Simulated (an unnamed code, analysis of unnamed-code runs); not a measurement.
# Charge state +1 of H_O in LiLaO2 (P2_1/c), part 2 of 2

Wanted: the geometry of H_O at charge +1 in LiLaO2 (P2_1/c), and the states that it brings. We take a cell of 64 host atoms with 1 O taken out and 1 H put in.

unnamed code; plane-wave PAW DFT, PBEsol; relaxation and single points of a defect supercell at fixed charge in a uniform background.

So far: Starting point; Geometry, PBEsol.

### 3. Levels and charges at this geometry

Level of this step: plane-wave PAW DFT, PBEsol; single point of a charged defect supercell on the structure relaxed with PBEsol (unnamed code).

This run also reports how far each state near the gap is spread.

Contents of qp1.point/input.yaml:

```yaml
crystal:
  checkpoint: "../qp1.relax_smeared.run"
  host: checkpoint
total_charge: 1
basis:
  ecutwfc: 420
  xc_grid: 2
hamiltonian:
  xc: pbesol
kpoints:
  mp_grid: { grid: [1, 1, 1] }
scf:
  occupations: { method: fermi_dirac, width: 0.01 }
  max_iter: 80
output:
  forces: true
  eigenvalues: true
  charged_corrections:
    epsilon: [4.5, 4.58, 4.51]
    static_epsilon: [[20.94, 0.0, 1.74], [0.0, 19.87, 0.0], [1.74, 0.0, 23.55]]
    defect_position: [0.416717, 0.315001, 0.528692]
  eigenstates: { localisation: true }
  populations: true
  band_densities: [{ bands: [v1, v1] }, { bands: [c1, c1] }]
  write_density: true
  write_potential: true
  volumetric_format: npy
checkpoint:
  read: "../qp1.relax_smeared.run"
  write: "../qp1.point.run"
  compress: false
  write_wavefunctions: false
  write_every: 100000
```

Launch:

```sh
$ dft run input.yaml --threads 4 --pin off --max-ram 7536MiB --backend cpu --events-out ev --progress --plain --runs-dir out
```

Numbers of over 12 decimals in the logs are rounded to 6 here.

What it wrote:

```text
[...]
crystal.checkpoint: the structure is that of <dir>, a `relax` run, at its step 10: its result, under pbesol at a charge of 1 e; 64 atoms read, 0 with a starting moment; crystal.structure_sha256 for this input is
La: projections on atomic orbitals take those of the free atom [Kr 4d10] 4f0 5s2 5p6 5d1 6s2, of charge +0.00 (hamiltonian.pseudopotentials.projection_atoms); the dataset's partial waves leave at most 1.9e-5 of an orbital's norm unspanned inside its sphere
[...]
Crystal: 64 atoms, lattice volume = 819.245 Å³
Basis set: ecut = 420 eV, 16015 PW (Γ), exchange–correlation on 150×128×150 points (8 copies of the dense FFT grid, shifted against one another)
Bands: 269, of which v1, the nominal top of the filled ones, is band 205 counted from 1 (204 counted from 0)
Symmetry: 1 space group operations
[...]
k-points: 1
[...]
Stability of the state it starts from, as read at its close in the unpolarized treatment: not read negative (Ritz values of 1 − χ₀K, real part plus size of imaginary part, from 1.0 to 1.3, by its mixing steps under no symmetry)
[...]
SCF iter   1: F=—  HF=-119340.396034 eV  |F-HF|=—  |Δ(HF+E_count)|=         —  Δρ=1.37e-6  dr2=1.42e-8  ethr=1.10e-11  ⟨swp⟩=6.0  Hψ=658  notcnv=0
[...]
SCF iter   2: F=-119340.396034 eV  HF=-119340.396034 eV  |F-HF|=2.40e-9  |Δ(HF+E_count)|=   3.93e-9  Δρ=7.61e-7  dr2=5.10e-9  ethr=3.48e-12  ⟨swp⟩=7.0  Hψ=1343  notcnv=0
SCF 1 converged in 2 iterations: F = -119340.396034 eV  dr2 = 5.10e-9
[...]
SCF converged after 2 iterations
Free energy (F): -119340.396034 eV
[...]
Internal energy: -119340.396034 eV  (E = F + TS)
E sigma→0 (E₀):  -119340.396034 eV
Fermi energy:    10.379880 eV
[...]
--- Forces (eV/Å), atoms counted from 1 ---
  atom   1  Li    -0.00424951    -0.00702202     0.00004643
  atom   2  Li    -0.00081558     0.00056598    -0.00106557
  [... 4 atoms left out ...]
  atom   7  Li    -0.00092799     0.00178910     0.00052866
  [... 4 atoms left out ...]
  atom  12  Li    -0.00040263     0.00058903     0.00123049
  [... 4 atoms left out ...]
  atom  17  La     0.00015932    -0.00360639    -0.00074765
  [... 5 atoms left out ...]
  atom  23  La    -0.00432589    -0.00613356     0.00244072
  [... 1 atom left out ...]
  atom  25  La    -0.00406392    -0.00419556    -0.00325962
  [... 14 atoms left out ...]
  atom  40  O      0.00365322    -0.00205540     0.00500414
  [... 1 atom left out ...]
  atom  42  O     -0.00225973     0.00300506     0.00007606
  [... 6 atoms left out ...]
  atom  49  O      0.00234842     0.00111966     0.00176898
  [... 7 atoms left out ...]
  atom  57  H      0.00453709    -0.00302391    -0.00116490
  [... 7 atoms left out ...]
  max |Σ_I F_I| component: 2.35e-5 eV/Å
--- Charged-cell corrections in eV (Makov–Payne, q = +1.000 e, ε = [4.500, 4.580, 4.510] of the electrons, [[20.940, 0.000, 1.740], [0.000, 19.870, 0.000], [1.740, 0.000, 23.550]] with the ions) ---
[...]
F Makov-Payne    = n/a  (the rows are of the electrons' constant alone; dft place-levels tells what screens the charge)
[...]
--- Band table (eV) ---
[...]
--- Löwdin populations: 64 sites ---
  site symbol       q [e]
     0     Li      2.2781
     1     Li      2.2569
  [... 4 atoms left out ...]
     6     Li      2.2724
  [... 4 atoms left out ...]
    11     Li      2.2603
  [... 4 atoms left out ...]
    16     La     10.2637
  [... 5 atoms left out ...]
    22     La     10.2567
  [... 1 atom left out ...]
    24     La     10.2643
  [... 14 atoms left out ...]
    39      O      6.6725
  [... 1 atom left out ...]
    41      O      6.6288
  [... 6 atoms left out ...]
    48      O      6.7249
  [... 7 atoms left out ...]
    56      H      1.2930
  [... 7 atoms left out ...]
  spilling = 0.004418 (of n_electrons = 410.000000)
--- Band densities, each state counted as filled ---
  window                                       electrons  max residual (eV)  cut levels
  bands: [v1, v1]                               2.000000            8.3e-10           0
  bands: [c1, c1]                               2.000000             2.0e-5           0
```

Run time: 8.5 s. Hardware: 4 threads of Intel Xeon Platinum 8375C at 2.90GHz (Ice Lake), shared host; peak memory 1 GiB.

States next to the filling edge at the first k-point, on the run's own zero (eigenstates.tsv). The participation number counts the atoms that a state is spread over, of 64; bands count from 0.

```csv
spin,band,energy (eV),occupation,participation,largest share on,share
both,199,8.230,2.00,22.3,O48,0.10
both,200,8.253,2.00,28.4,O33,0.07
both,201,8.278,2.00,27.7,O56,0.08
both,202,8.290,2.00,29.5,O64,0.07
both,203,8.312,2.00,27.6,O46,0.08
both,204,8.593,2.00,35.6,O36,0.04
both,205,12.166,0.00,28.6,La23,0.09
both,206,12.534,0.00,44.2,La17,0.04
both,207,12.695,0.00,43.9,La30,0.05
both,208,12.733,0.00,39.8,La22,0.06
both,209,12.768,0.00,35.7,La26,0.06
```

Under PBEsol at the zone centre alone, the highest filled state is spread over 36 of 64 atoms, and the lowest empty one, 3.57 eV above it, is spread over 29 of 64 atoms.

Valence electrons by atom (Löwdin), nearest atoms first, with the excess over far atoms of the same element, which can also hold differences between inequivalent host sites (the log counts sites from 0):

| atom | distance from the centre (Å) | electrons | excess |
| --- | --- | --- | --- |
| H57 | 0.07 | 1.293 | - |
| Li1 | 1.99 | 2.278 | 0.022 |
| Li7 | 2.09 | 2.272 | 0.016 |
| La23 | 2.53 | 10.257 | 0.045 |
| La25 | 2.57 | 10.264 | 0.053 |
| La17 | 2.62 | 10.264 | 0.052 |
| Li12 | 2.92 | 2.260 | 0.004 |
| O40 | 2.96 | 6.673 | -0.017 |

Smooth density of the highest filled band in the bc plane at fractional x = 0.417, through the centre, with atoms of La and O and H within 0.45 Å of it.

Values in units of 1e-2 Å⁻³, 13 rows by 16 columns, each cell a mean:
```
0.0 0.0 0.1 0.1 0.3 0.1 0.0 0.1 0.2 0.2 0.0 0.4 1.1 0.1 0.0 0.0
0.1 0.1 0.1 0.1 0.3 0.0 0.5 1.2 4.7 0.8 0.1 0.0 0.0 0.0 0.0 0.0
0.0 0.1 0.0 0.1 0.1 0.0 0.2 0.7 1.1 0.2 0.0 0.0 0.0 0.0 0.1 0.0
0.0 0.0 0.1 0.2 0.0 0.0 0.0 0.0 0.0 0.0 0.0 0.1 0.3 4.4 2.5 0.2
0.0 0.0 0.0 0.0 0.0 0.0 0.0 0.1 0.0 0.1 0.0 0.1 0.3 1.6 0.6 0.1
0.0 0.0 0.0 0.0 0.0 0.1 0.1 0.0 0.0 0.1 0.0 0.0 0.0 0.0 0.0 0.0
0.0 0.0 0.0 0.0 0.0 0.1 0.0 0.0 0.0 0.0 0.0 0.0 0.1 0.2 0.0 0.0
1.4 0.5 0.1 0.0 0.0 0.0 0.0 0.0 0.0 0.0 0.1 0.2 0.2 0.0 0.1 0.1
2.7 0.4 0.1 0.0 0.0 0.0 0.0 0.0 0.0 0.1 0.0 0.1 0.1 0.0 0.1 1.1
0.1 0.0 0.0 0.0 0.1 0.8 0.9 0.1 0.0 0.0 0.1 0.2 0.1 0.0 0.0 0.0
0.1 0.0 0.0 0.1 0.4 8.7 2.4 0.2 0.0 0.0 0.1 0.1 0.0 0.0 0.0 0.0
0.1 0.1 0.0 0.0 0.1 0.4 0.2 0.0 0.0 0.0 0.0 0.0 0.1 0.5 0.8 0.2
0.0 0.0 0.0 0.0 0.0 0.1 0.0 0.0 0.0 0.0 0.1 0.6 4.7 4.1 1.5 0.2
```
Columns run along b (9.6 Å), rows up along c (11.0 Å). Atoms in or near the plane, at fractional coordinates: La at (0.25, 0.94), La at (0.75, 0.43), O at (0.45, 0.84), O at (0.96, 0.34), O at (0.30, 0.18), O at (0.81, 0.68), H at (0.32, 0.53), O at (0.82, 0.03).

Smooth density of the lowest empty band in the bc plane at fractional x = 0.417, through the centre, with atoms of La and O and H within 0.45 Å of it.

Ten steps, logarithmic in the rise over the least value, from '0' (0.00 × 1e-2 Å⁻³) to '9' (3.82 × 1e-2 Å⁻³), each cell a mean:
```
011235555431112332103430000
000013445210001232100100000
000013455421001121100000000
000023554321011111111000000
000123432101222101111100000
000123211245554211222210000
000111135677876311112463000
111124578899986343102674111
334457889998864776421221223
455678899986437876543201334
556788888742467776666413444
456666544456666655567535444
344424567877765433345544222
332368899987642102455421110
543689999986410124553123453
525799999863100123320123453
226899987530000001000122212
126888764221000000000000011
323554321431000000000000012
455431024310000000000000112
256653124321100000000012211
135543201211000000000255310
124444431000001222100487300
123345664322112332102562000
```
Columns run along b (9.6 Å), rows up along c (11.0 Å). Atoms in or near the plane, at fractional coordinates: La at (0.25, 0.94), La at (0.75, 0.43), O at (0.45, 0.84), O at (0.96, 0.34), O at (0.30, 0.18), O at (0.81, 0.68), H at (0.32, 0.53), O at (0.82, 0.03).

Valence density in the bc plane at fractional x = 0.417, through the centre, with atoms of La and O and H within 0.45 Å of it. It is the smooth field of the valence electrons, not physical close to the nuclei.

Values in e/Å³, 13 rows by 16 columns, each cell a mean:
```
0.1 0.1 0.4 1.5 1.6 1.4 0.4 0.3 0.4 0.2 0.1 0.3 1.0 0.8 0.2 0.1
0.1 0.1 0.3 1.0 1.0 0.4 0.6 2.9 2.2 0.3 0.1 0.1 0.1 0.1 0.2 0.1
0.1 0.1 0.1 0.2 0.1 0.1 0.5 1.3 0.6 0.2 0.1 0.1 0.1 0.3 0.2 0.1
0.4 0.3 0.2 0.1 0.1 0.1 0.1 0.1 0.4 0.8 0.5 0.2 1.4 3.8 1.2 0.2
0.1 0.1 0.1 0.1 0.0 0.1 0.1 0.2 0.6 0.8 0.3 0.3 1.6 2.2 0.4 0.1
0.0 0.0 0.0 0.1 0.3 0.6 0.3 0.1 0.1 0.1 0.1 0.2 0.5 0.5 0.2 0.1
0.1 0.1 0.1 0.1 0.5 0.7 0.2 0.0 0.0 0.1 0.2 1.1 1.5 1.5 0.4 0.1
1.7 0.4 0.1 0.1 0.1 0.1 0.1 0.0 0.1 0.1 0.5 1.5 1.5 1.0 0.4 1.3
1.6 0.2 0.1 0.0 0.0 0.1 0.1 0.1 0.1 0.1 0.2 0.4 0.3 0.2 0.6 2.6
0.3 0.4 0.2 0.1 0.5 1.4 0.7 0.1 0.1 0.2 0.2 0.1 0.1 0.1 0.2 0.3
0.7 1.0 0.4 0.3 2.4 4.2 0.9 0.1 0.4 0.2 0.2 0.1 0.0 0.1 0.1 0.2
0.5 0.4 0.1 0.2 0.6 0.5 0.2 0.1 0.0 0.0 0.0 0.1 0.4 1.2 0.6 0.3
0.1 0.1 0.1 0.5 1.1 1.0 0.3 0.1 0.0 0.0 0.1 0.4 3.3 5.4 1.1 0.1
```
Columns run along b (9.6 Å), rows up along c (11.0 Å). Atoms in or near the plane, at fractional coordinates: La at (0.25, 0.94), La at (0.75, 0.43), O at (0.45, 0.84), O at (0.96, 0.34), O at (0.30, 0.18), O at (0.81, 0.68), H at (0.32, 0.53), O at (0.82, 0.03).

From the caveats of place-levels on the PBEsol run of this state at the zone centre alone, each cut to its opening words:

- charge +1: it parts from the run at its places by a charge that spreads by about 2.1 Å along one vector (1.4 Å or more is wide), by its potential at epsilon [4.5, 4.58, [...]
- charge +1: its only k-point is the zone centre, where a defect's energies can be off by tenths of an eV or more
- charge +1: its displacements don't fall off away from the defect: farther atoms stand 0.072 Å off the host's places

### 4. What came out

| Quantity | Value |
| --- | --- |
| charge | +1 |
| total moment | none, the run has no spin polarisation |
| energy gained in the first finished relaxation of this state as set up | 2.09 eV, from the randomly displaced start |
| largest displacement from the ideal sites | 0.16 Å |
| neighbours of H57 | Li 1.93, Li 2.12, La 2.55, La 2.60, La 2.61, Li 2.88 Å |
| move of H57 off its site | 0.08 Å |
| highest filled state at the first k-point | spread over 36 of 64 atoms |
| lowest empty state at the first k-point | 3.57 eV above it, spread over 29 of 64 atoms |

At charge +1 the cell relaxes by 2.09 eV from its start (a figure that depends in part on that start) in its first finished relaxation; after the last one (PBEsol) atoms stand up to 0.16 Å from the ideal sites; at the first k-point the highest filled state is spread over 36 of 64 atoms and the lowest empty one lies 3.57 eV above it. place-levels (PBEsol) holds charge +1 at 0 μB, and puts (+1/0) at 3.26 eV above the valence top, with a gap of 3.73 eV. The energy fell by 2.088 eV from the randomly displaced start; against the sites as typed, Li2 ends farthest off, by 0.16 Å, once the mean shift is taken out. Against a neutral run at the same places, place-levels reads the difference in charge as wide (2.09 Å where it is widest against the cell, wide from 1.45 Å); the carrier so read can be that of either run. Keep in mind: sampling at the zone centre alone can move energies of charged and open-shell states by tenths of an eV or more in cells of this size; PBEsol makes the gap too small and tends to spread out bound carriers; spin–orbit coupling, which can matter with heavy atoms, is left out.

[Logs are printed without paths, hosts, clocks, repeated set-up lines and the standing remarks that a program may print on its own settings, such as how far it seeks lower states.]

[Hosts, paths, dates, database ids (printed as entryN), source tags and the programs' standing remarks are cut or masked in the printed files.]

[A defect's name tells the site on which it was built; relaxed atoms can leave that site.]

[For some hosts the program warned that the k-mesh of the response run may be too coarse for force constants and the static dielectric constant; such warnings are not shown here.]
